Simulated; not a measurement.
# GdInCu4: parallel and opposed starts

Aim: find out whether GdInCu4 carries moments, and which collinear order costs least.

Method: PBEsol with U = 6 eV on Gd f; plane-wave spin-polarised DFT, collinear, default PAW files, self-consistent single point.

## (1) The structure

The structure is cubic, space group F-43m (No. 216). The conventional cell has a = 7.205 Å, b = 7.205 Å, c = 7.205 Å, α = 90.00°, β = 90.00°, γ = 90.00°. Nearest to Gd lie 12 Cu at 2.99 Å and 4 In at 3.12 Å. In has 12 Cu at 2.99 Å and 4 Gd at 3.12 Å nearest. Cu has 6 Cu at 2.54 to 2.56 Å and 3 In at 2.99 Å and 3 Gd at 2.99 Å nearest. Farther neighbours are not listed.

## (2) Run 1 (ferro +)

The first start has every moment pointing the same way.

Contents of input.yaml:

```yaml
crystal:
  lattice:
    - [0.0, 3.60272518, 3.60272518]
    - [3.60272518, 0.0, 3.60272518]
    - [3.60272518, 3.60272518, 0.0]
  atoms:
    - { symbol: Gd, position: [0.0, 0.0, 0.0], spin: 7.0 }
    - { symbol: In, position: [0.75, 0.75, 0.75] }
    - { symbol: Cu, position: [0.37548262, 0.37548262, 0.37548262] }
    - { symbol: Cu, position: [0.87355213, 0.37548262, 0.37548262] }
    - { symbol: Cu, position: [0.37548262, 0.37548262, 0.87355213] }
    - { symbol: Cu, position: [0.37548262, 0.87355213, 0.37548262] }
magnetization:
  spin_polarized: true
kpoints:
  mp_grid: { grid: [12, 12, 12] }
hamiltonian:
  xc: pbesol
  hubbard:
    sites: [{ species: Gd, l: f, u_eff: 6.0 }]
    projectors: ortho-atomic
scf:
  occupations: { method: fermi_dirac, width: 0.15 }
checkpoint:
  write: ground.run
  compress: false
  write_wavefunctions: false
  write_every: 100000
```

Started as:

```sh
> dft run input.yaml --threads 4 --pin off --max-ram 8192MiB --backend cpu --events-out ev --progress --plain --runs-dir out
```

Numbers of over 12 decimals in the logs are rounded to 6 here.

Log:

```text
band count auto-derived: 70 (N_el = 107.0; filled up to band 54; 69 by the electrons, moments and atoms)
Engine: dft, aarch64-unknown-linux-gnu
Pseudopotentials: kind: paw
Pseudopotential: Gd, paw, valence charge 18, recommended cutoff 420 eV (normal), Gd.paw
Pseudopotential: In, paw, valence charge 13, recommended cutoff 420 eV (normal), In.paw
Pseudopotential: Cu, paw, valence charge 19, recommended cutoff 420 eV (normal), Cu.paw
Functional definition: PBEsol
  exchange = pbesol_x
  correlation = pbesol_c
Crystal: 6 atoms, lattice volume = 93.524 Å³
Basis set: ecut = 420 eV, 1837 PW (Γ)
Bands: 70, of which v1, the nominal top of the filled ones, is band 54 counted from 1 (53 counted from 0)
Symmetry: 24 space group operations
Space group: F-43m (ITA 216), of the structure as read, at distance tolerance 4.5e-5 Å
Magnetic group: BNS 216.74 (UNI 1576), of the structure as read, at distance tolerance 4.5e-5 Å
k-points: 72 of 1728 (time reversal used)
Non-local potential: Gd, projectors of the file, l = 0: 3, l = 1: 2, l = 2: 2, l = 3: 3
Non-local potential: In, projectors of the file, l = 0: 2, l = 1: 2, l = 2: 2, l = 3: 2
Non-local potential: Cu, projectors of the file, l = 0: 3, l = 1: 2, l = 2: 3, l = 3: 1
PAW form: soft (Blöchl's): semilocal exchange-correlation on the pseudo side does not see the compensation charge
PAW frozen core: Gd, regenerated for the run's functional, and the local potential with it (the file was generated under x = pbe(κ = 0.804, μ = 0.219515), c = pbe(β = 0.066725))
PAW frozen core: In, regenerated for the run's functional, and the local potential with it (the file was generated under x = pbe(κ = 0.804, μ = 0.219515), c = pbe(β = 0.066725))
PAW frozen core: Cu, regenerated for the run's functional, and the local potential with it (the file was generated under x = pbe(κ = 0.804, μ = 0.219515), c = pbe(β = 0.066725))
PAW one-centre angular grid: Gd, 590 points (default); XC on 64 Gauss nodes
PAW one-centre angular grid: In, 590 points (default); XC on 64 Gauss nodes
PAW one-centre angular grid: Cu, 590 points (default); XC on 64 Gauss nodes
Initial density: superposition of atomic densities (chi_scale 0.1, normalization cell, long waves kept (reshape's long-wave potential 0.00 eV rms))
Starting moments: Σ|m| = 7 μB on 1 of 6 sites
Initial wavefunctions: pseudopotential atomic-orbital guess
Functional: x = pbesol(κ = 0.804, μ = 0.123457), c = pbesol(β = 0.046)
SCF iter   1: F=—  HF=-41127.089625 eV  |F-HF|=—  |Δ(HF+E_count)|=         —  Δρ=2.59e-1 (↑2.50e-1 ↓2.59e-1)  dr2=2.00e2  dr2_m=1.33e-1  M=7.484 μB ∫|m|=7.576 μB  β_m=0.30  ethr=3.10e-3  ⟨swp⟩=5.2  Hψ=31758  notcnv=0  defer=85
Mixer restart at iter 1: flushing history
preconditioner: auto → Kerker (q_TF=auto, 2.790 Å⁻¹)  [metal: Δε(μ)=0.003 eV  Ē_g=10.131 eV  σ=0.150 eV  W_gap=0.01  n_scr=26 (ndim 8)  ℏωp=32.8 eV  f_vac=0.000  D(μ)=9.08/eV (n_scr^D=112)]
spin=Collinear: Kerker preconditioning applied to the charge; magnetization (m = ρ↑ − ρ↓) channel mixes plain (no charge-response kernel on spin).
SCF iter   2: F=—  HF=-41115.121928 eV  |F-HF|=—  |Δ(HF+E_count)|=    1.20e1  Δρ=8.34e-2 (↑7.68e-2 ↓8.34e-2)  dr2=9.95e0  dr2_m=1.71e-1  M=7.040 μB ∫|m|=7.148 μB  β_m=0.26  ethr=3.10e-3  ⟨swp⟩=4.0  Hψ=27727  notcnv=0  defer=254
SCF iter   3: F=—  HF=-41109.993607 eV  |F-HF|=—  |Δ(HF+E_count)|=    5.13e0  Δρ=2.35e-2 (↑1.80e-2 ↓2.35e-2)  dr2=1.14e0  dr2_m=1.34e-1  M=7.070 μB ∫|m|=7.209 μB  β_m=0.40  ethr=3.10e-3  ⟨swp⟩=3.0  Hψ=22583  notcnv=0  defer=301
SCF iter   4: F=—  HF=-41109.683554 eV  |F-HF|=—  |Δ(HF+E_count)|=   3.10e-1  Δρ=1.84e-2 (↑1.67e-2 ↓1.84e-2)  dr2=9.56e-1  dr2_m=6.33e-2  M=7.100 μB ∫|m|=7.285 μB  β_m=0.70  ethr=1.06e-3  ⟨swp⟩=3.5  Hψ=21744  notcnv=0  defer=296
SCF iter   5: F=—  HF=-41110.101036 eV  |F-HF|=—  |Δ(HF+E_count)|=   4.17e-1  Δρ=1.95e-2 (↑1.95e-2 ↓1.86e-2)  dr2=9.61e-1  dr2_m=5.26e-3  M=7.076 μB ∫|m|=7.271 μB  β_m=0.69  ethr=8.94e-4  ⟨swp⟩=2.0  Hψ=17590  notcnv=0  defer=293
SCF iter   6: F=—  HF=-41110.024926 eV  |F-HF|=—  |Δ(HF+E_count)|=   7.61e-2  Δρ=1.35e-2 (↑1.30e-2 ↓1.35e-2)  dr2=5.02e-1  dr2_m=3.00e-4  M=7.079 μB ∫|m|=7.275 μB  β_m=0.85  ethr=8.94e-4  ⟨swp⟩=1.6  Hψ=12726  notcnv=0  defer=301
SCF iter   7: F=—  HF=-41109.970294 eV  |F-HF|=—  |Δ(HF+E_count)|=   5.46e-2  Δρ=6.67e-3 (↑5.69e-3 ↓6.67e-3)  dr2=1.40e-1  dr2_m=5.01e-4  M=7.080 μB ∫|m|=7.278 μB  β_m=0.82  ethr=4.69e-4  ⟨swp⟩=1.5  Hψ=10633  notcnv=0  defer=306
SCF iter   8: F=—  HF=-41109.961370 eV  |F-HF|=—  |Δ(HF+E_count)|=   8.92e-3  Δρ=4.64e-3 (↑3.89e-3 ↓4.64e-3)  dr2=7.38e-2  dr2_m=2.86e-4  M=7.082 μB ∫|m|=7.283 μB  β_m=0.70  ethr=1.31e-4  ⟨swp⟩=1.5  Hψ=11326  notcnv=0  defer=303
SCF iter   9: F=—  HF=-41109.954283 eV  |F-HF|=—  |Δ(HF+E_count)|=   7.09e-3  Δρ=2.98e-3 (↑2.57e-3 ↓2.98e-3)  dr2=3.12e-2  dr2_m=6.37e-5  M=7.083 μB ∫|m|=7.289 μB  β_m=0.57  ethr=6.89e-5  ⟨swp⟩=1.0  Hψ=10151  notcnv=0  defer=303
SCF iter  10: F=—  HF=-41109.948778 eV  |F-HF|=—  |Δ(HF+E_count)|=   5.50e-3  Δρ=1.11e-4 (↑1.11e-4 ↓1.09e-4)  dr2=4.71e-5  dr2_m=7.25e-7  M=7.086 μB ∫|m|=7.300 μB  β_m=0.79  ethr=2.92e-5  ⟨swp⟩=1.5  Hψ=11271  notcnv=0  defer=289
SCF iter  11: F=—  HF=-41109.948801 eV  |F-HF|=—  |Δ(HF+E_count)|=   2.32e-5  Δρ=4.37e-5 (↑3.30e-5 ↓4.37e-5)  dr2=6.45e-6  dr2_m=1.77e-7  M=7.087 μB ∫|m|=7.300 μB  β_m=0.89  ethr=4.40e-8  ⟨swp⟩=2.2  Hψ=18730  notcnv=0  defer=289
SCF iter  12: F=—  HF=-41109.948803 eV  |F-HF|=—  |Δ(HF+E_count)|=   1.79e-6  Δρ=3.10e-5 (↑3.10e-5 ↓2.60e-5)  dr2=2.33e-6  dr2_m=2.66e-8  M=7.087 μB ∫|m|=7.300 μB  β_m=0.88  ethr=6.03e-9  ⟨swp⟩=2.0  Hψ=15796  notcnv=0  defer=289
SCF iter  13: F=—  HF=-41109.948803 eV  |F-HF|=—  |Δ(HF+E_count)|=   1.28e-7  Δρ=3.51e-5 (↑3.51e-5 ↓3.44e-5)  dr2=2.82e-6  dr2_m=1.78e-10  M=7.087 μB ∫|m|=7.300 μB  β_m=0.66  ethr=2.18e-9  ⟨swp⟩=2.0  Hψ=17358  notcnv=0  defer=289
SCF iter  14: F=—  HF=-41109.948802 eV  |F-HF|=—  |Δ(HF+E_count)|=   5.66e-7  Δρ=6.43e-6 (↑6.43e-6 ↓6.21e-6)  dr2=1.19e-7  dr2_m=2.19e-10  M=7.086 μB ∫|m|=7.300 μB  β_m=0.79  ethr=2.18e-9  ⟨swp⟩=2.0  Hψ=13040  notcnv=0  defer=289
SCF iter  15: F=-41109.948802 eV  HF=-41109.948802 eV  |F-HF|=4.40e-8  |Δ(HF+E_count)|=   1.21e-9  Δρ=3.57e-6 (↑3.57e-6 ↓3.39e-6)  dr2=3.65e-8  dr2_m=3.00e-10  M=7.086 μB ∫|m|=7.300 μB  ethr=9.35e-11  ⟨swp⟩=2.0  Hψ=23765  notcnv=0
SCF 1 converged in 15 iterations: F = -41109.948802 eV  dr2 = 3.65e-8
  greatest PAW one-centre occupation: 1.000 electrons in one spin orbital (limit 2), on the Cu atom at site 5 (counted from 0), in its partial waves of l = 0
SCF converged after 15 iterations
Magnetization: 7.0865 μB (57.0432 up, 49.9568 down)
Absolute magnetization: 7.3000 μB (∫|ρ↑−ρ↓|, with the PAW one-centre terms)
Spin contamination: 0.0477 ħ² per cell (⟨S²⟩ above its minimum at these occupations)
Per-site moments (μB) at R_I (Å): [(7.059689, 1.232664), (-0.015222, 1.231799), (-0.015466, 1.046791), (-0.015466, 1.046791), (-0.015466, 1.046791), (-0.015466, 1.046791)]
Free energy (F): -41109.948802 eV
Harris-Foulkes:  -41109.948802 eV  (|F-HF|=4.40e-8)
Internal energy: -41109.870672 eV  (E = F + TS)
E sigma→0 (E₀):  -41109.909737 eV
Entropy (-TS):   -0.078130 eV (-13.022 meV/atom)
Fermi energy:    16.025223 eV
--- Per-component energies (eV) ---
  E_band       = -1456.174786
  E_kinetic    = 1853.940462
  E_local      = -21011.343299  (includes V_loc(G=0)·N_el)
  E_nonlocal   = 2218.238027
  E_hartree    = 9262.057473
  E_xc         = -804.705957
  E_vxc        = -818.468620  (∫ρ·V_xc dr)
  E_hubbard    = 0.121036  (on-site DFT+U / exact-exchange correction)
  E_vhub       = -20.844331  (the Hubbard potential's part of the band-sum identity)
  E_paw        = -16932.825923  (= ΣΔE_a)
  E_vpaw       = -2201.836127  (= ΣTr[D̂ρ^β])
  E_aug_tail   = 0.000945  (compensation charges beyond the density's cutoff)
  E_ewald      = -15697.075317
  E_core_change = 1.721882  (= ΣΔE_core)
  E_smearing   = -0.078130  (= −TS)
  E_closure    = -0.000000  (closes the sum)
  Σ components = -41109.948802   (vs F -41109.948802, Δ=0.00e0)
Occupation matrices written to <dir>
```

Elapsed: 41 s, on 4 threads of Arm Neoverse V2, shared host; peak memory 1.1 GiB; 2.5 min of CPU time.

The column dr2 measures how far the density is from self-consistency, as an energy; F and HF (Harris–Foulkes) agree once it is small.

Site moment by atom:

| atom | site moment (μB) |
| --- | --- |
| Gd1 | 7.06 |
| In2 | -0.02 |
| Cu3 | -0.02 |
| Cu4 | -0.02 |
| Cu5 | -0.02 |
| Cu6 | -0.02 |

The run ends ferromagnetic, with moments up to 7.06 μB.

## (3) Start 2: antiferro q=(0,1/2,1/2) +−

Wavevectors q are in fractions of the reciprocal vectors of the first cell as typed.

Opposed moments come next; the k mesh has the same density, so that energies compare.

The cell is doubled to 12 atoms to hold this order.

input.yaml, the sections that differ from step 2:

```yaml
crystal:
  lattice:
    - [0.0, 3.60272518, 3.60272518]
    - [7.20545036, 0.0, 7.20545036]
    - [7.20545036, 3.60272518, 3.60272518]
  atoms:
    - { symbol: Gd, position: [0.0, 0.0, 0.0], spin: 7.0 }
    - { symbol: Gd, position: [0.0, 0.5, 0.0], spin: -7.0 }
    - { symbol: In, position: [0.75, 0.0, 0.75] }
    - { symbol: In, position: [0.75, 0.5, 0.75] }
    - { symbol: Cu, position: [0.37548262, 0.0, 0.37548262] }
    - { symbol: Cu, position: [0.37548262, 0.5, 0.37548262] }
    - { symbol: Cu, position: [0.87355213, 0.0, 0.37548262] }
    - { symbol: Cu, position: [0.87355213, 0.5, 0.37548262] }
    - { symbol: Cu, position: [0.37548262, 0.750965245, 0.87355213] }
    - { symbol: Cu, position: [0.37548262, 0.250965245, 0.87355213] }
    - { symbol: Cu, position: [0.37548262, 0.249034755, 0.37548262] }
    - { symbol: Cu, position: [0.37548262, 0.749034755, 0.37548262] }
kpoints:
  mp_grid: { grid: [12, 6, 12] }
# magnetization, hamiltonian, scf, checkpoint: as in step 2
```

Log:

```text
basis.fft_grid_basis auto: the FFT boxes are laid along the combinations [[1, 0, 0], [0, 1, -1], [-1, 0, 1]] of the cell's own vectors, 5.095, 5.095 and 7.205 Å long. The dense box has 36×36×50 points. Along the cell's own vectors, as sized, it would have 36×72×60, 2.40 times as many. basis.fft_grid_basis: typed keeps the cell's own vectors: state it where this run's energies or levels are differenced outside the engine with another run's, or held beside a run that keeps those vectors.
[...]
Crystal: 12 atoms, lattice volume = 187.048 Å³
Basis set: ecut = 420 eV, 3609 PW (Γ), FFT grids on a1, a2−a3, −a1+a3
Bands: 139, of which v1, the nominal top of the filled ones, is band 107 counted from 1 (106 counted from 0)
Symmetry: 8 space group operations
[...]
k-points: 100 of 864 (time reversal used)
[...]
Starting moments: Σ|m| = 14 μB on 2 of 12 sites
Starting magnetic order: antiferromagnet; a translation exchanges its spin sublattices: spin-degenerate at every k-point
[...]
SCF iter   1: F=—  HF=-82254.168052 eV  |F-HF|=—  |Δ(HF+E_count)|=         —  Δρ=2.54e-1 (↑2.54e-1 ↓2.54e-1)  dr2=4.01e2  dr2_m=2.08e-1  M=0.000 μB ∫|m|=14.872 μB  β_m=0.30  ethr=3.10e-3  ⟨swp⟩=5.0  Hψ=43433  notcnv=0  defer=316
[...]
SCF iter  15: F=-82219.905412 eV  HF=-82219.905413 eV  |F-HF|=5.74e-8  |Δ(HF+E_count)|=   8.72e-9  Δρ=2.54e-6 (↑2.54e-6 ↓2.54e-6)  dr2=5.47e-8  dr2_m=4.08e-10  M=0.000 μB ∫|m|=14.588 μB  ethr=4.67e-11  ⟨swp⟩=1.8  Hψ=38304  notcnv=0
SCF 1 converged in 15 iterations: F = -82219.905412 eV  dr2 = 5.47e-8
[...]
SCF converged after 15 iterations
Magnetization: 0.0000 μB (107.0000 up, 107.0000 down)
Absolute magnetization: 14.6231 μB (∫|ρ↑−ρ↓|, with the PAW one-centre terms)
[...]
Per-site moments (μB) at R_I (Å): [(7.075302, 1.232664), (-7.075302, 1.232664), (-4.8726758949343866e-17, 1.231799), (2.01023816190367e-16, 1.231799), (0.000966508, 1.046791), (-0.000966508, 1.046791), (0.000966508, 1.046791), (-0.000966508, 1.046791), (0.000966508, 1.046791), (-0.000966508, 1.046791), (0.000966508, 1.046791), (-0.000966508, 1.046791)]
Free energy (F): -82219.905412 eV
[...]
Internal energy: -82219.753715 eV  (E = F + TS)
E sigma→0 (E₀):  -82219.829564 eV
Entropy (-TS):   -0.151697 eV (-12.641 meV/atom)
Fermi energy:    16.030975 eV
[...]
Occupation matrices written to <dir>
```

The job ended after 2.6 min (4 threads; peak memory 3.7 GiB; 10 min of CPU time).

Site moment by atom:

| atom | site moment (μB) |
| --- | --- |
| Gd1 | 7.08 |
| Gd2 | -7.08 |
| In3 | 0.00 |
| In4 | 0.00 |
| Cu5 | 0.00 |
| Cu6 | 0.00 |
| Cu7 | 0.00 |
| Cu8 | 0.00 |
| Cu9 | 0.00 |
| Cu10 | 0.00 |
| Cu11 | 0.00 |
| Cu12 | 0.00 |

The run ends antiferromagnetic, with moments up to 7.08 μB, 0.651 meV an atom below the first run in free energy.

## (4) Start 3: antiferro q=(0,0,1/2) +−

The density is converged from the given moments; the state reached depends on that start.

The cell is doubled to 12 atoms to hold this order.

This run holds the same structure in another cell (b 10.190 → 5.095 Å, c 8.825 → 10.190 Å, α 30.0 → 60.0°, β 54.7 → 60.0°).

input.yaml, the sections that differ from step 3:

```yaml
crystal:
  lattice:
    - [0.0, 3.60272518, 3.60272518]
    - [3.60272518, 0.0, 3.60272518]
    - [7.20545036, 7.20545036, 0.0]
  atoms:
    - { symbol: Gd, position: [0.0, 0.0, 0.0], spin: 7.0 }
    - { symbol: Gd, position: [0.0, 0.0, 0.5], spin: -7.0 }
    - { symbol: In, position: [0.75, 0.75, 0.375] }
    - { symbol: In, position: [0.75, 0.75, 0.875] }
    - { symbol: Cu, position: [0.37548262, 0.37548262, 0.18774131] }
    - { symbol: Cu, position: [0.37548262, 0.37548262, 0.68774131] }
    - { symbol: Cu, position: [0.87355213, 0.37548262, 0.18774131] }
    - { symbol: Cu, position: [0.87355213, 0.37548262, 0.68774131] }
    - { symbol: Cu, position: [0.37548262, 0.37548262, 0.436776065] }
    - { symbol: Cu, position: [0.37548262, 0.37548262, 0.936776065] }
    - { symbol: Cu, position: [0.37548262, 0.87355213, 0.18774131] }
    - { symbol: Cu, position: [0.37548262, 0.87355213, 0.68774131] }
kpoints:
  mp_grid: { grid: [12, 12, 6] }
# magnetization, hamiltonian, scf, checkpoint: as in step 3
```

Log:

```text
[...]
Crystal: 12 atoms, lattice volume = 187.048 Å³
Basis set: ecut = 420 eV, 3687 PW (Γ)
Bands: 139, of which v1, the nominal top of the filled ones, is band 107 counted from 1 (106 counted from 0)
Symmetry: 6 space group operations
[...]
k-points: 98 of 864 (time reversal used)
[...]
Starting moments: Σ|m| = 14 μB on 2 of 12 sites
[...]
Free energy (F): -82219.905478 eV
[...]
Internal energy: -82219.755428 eV  (E = F + TS)
E sigma→0 (E₀):  -82219.830453 eV
Entropy (-TS):   -0.150050 eV (-12.504 meV/atom)
Fermi energy:    16.035795 eV
[...]
Occupation matrices written to <dir>
[key lines of the parts left out:]
SCF converged after 17 iterations
Magnetization: 0.0000 μB (107.0000 up, 107.0000 down)
```

It took 2.7 min on 4 threads; peak memory 3.7 GiB.

Site moment by atom:

| atom | site moment (μB) |
| --- | --- |
| Gd1 | 7.08 |
| Gd2 | -7.08 |
| In3 | 0.00 |
| In4 | 0.00 |
| Cu5 | 0.00 |
| Cu6 | 0.00 |
| Cu7 | 0.00 |
| Cu8 | 0.00 |
| Cu9 | 0.01 |
| Cu10 | -0.01 |
| Cu11 | 0.00 |
| Cu12 | 0.00 |

The run ends antiferromagnetic, with moments up to 7.08 μB, 0.656 meV an atom below the first run in free energy.

## (5) Ranking

Lowest of the starts tried; no proof of the ground state. Ranking, by row:

| typed order | final state | order kept | energy over the lowest (meV an atom) | energy (meV a magnetic atom) | largest moment (μB) | net moment (μB a cell) | atoms |
| --- | --- | --- | --- | --- | --- | --- | --- |
| antiferro q=(0,0,1/2) +- | antiferromagnetic | yes | 0 | 0 | 7.076 | 0 | 12 |
| antiferro q=(0,1/2,1/2) +- | antiferromagnetic | yes | 0.005 | 0.033 | 7.075 | 0 | 12 |
| ferro + | ferromagnetic | yes | 0.656 | 3.937 | 7.06 | 7.087 | 6 |

## (6) What came out

* lowest state found: antiferromagnetic (typed antiferro q=(0,0,1/2) +−)
* largest site moment in that state: 7.08 μB
* net moment a cell in that state: 0 μB
* next state: antiferromagnetic, 0.0327 meV a magnetic atom higher

In words: Of the runs that finished, the antiferromagnetic state from the start «antiferro q=(0,0,1/2) +−» lies lowest, with moments up to 7.08 μB, 0.033 meV a magnetic atom below the next, another antiferromagnetic state. The two lowest states lie so close that the mesh, the functional or spin–orbit coupling could swap them. The moments on Gd change by no more than 1 % between the orders, so they keep their size. These are free energies at a smearing of 0.15 eV; extrapolated to zero width the step to the next state is 0.445 meV a magnetic atom.

To bear in mind: Only free energies at a smearing of 0.15 eV are compared; with states at the Fermi level the differences shift at zero width. Only 3 distinct end states were reached, which is no proof of the ground state: further patterns and wavevectors are not in the ranking. The cell is a computed entry of a database, at its computed volume; whether it is the phase that this substance takes at low temperature was not checked, so the results belong to this structure alone. The 4f shell is half filled, so it carries no orbital moment to first order.

[Logs and program files are shortened in this print: banners, set-up blocks, solver, clock and traceback lines can be left out without a mark of their own.]

[Logs are printed without paths, hosts, clocks, repeated set-up lines and the standing remarks that a program may print on its own settings, such as how far it seeks lower states.]

[Hosts, paths, dates, database ids (printed as entryN), source tags and the programs' standing remarks are cut or masked in the printed files.]

[Where a cell is said to come from a database of computed structures, the database is the Materials Project.]
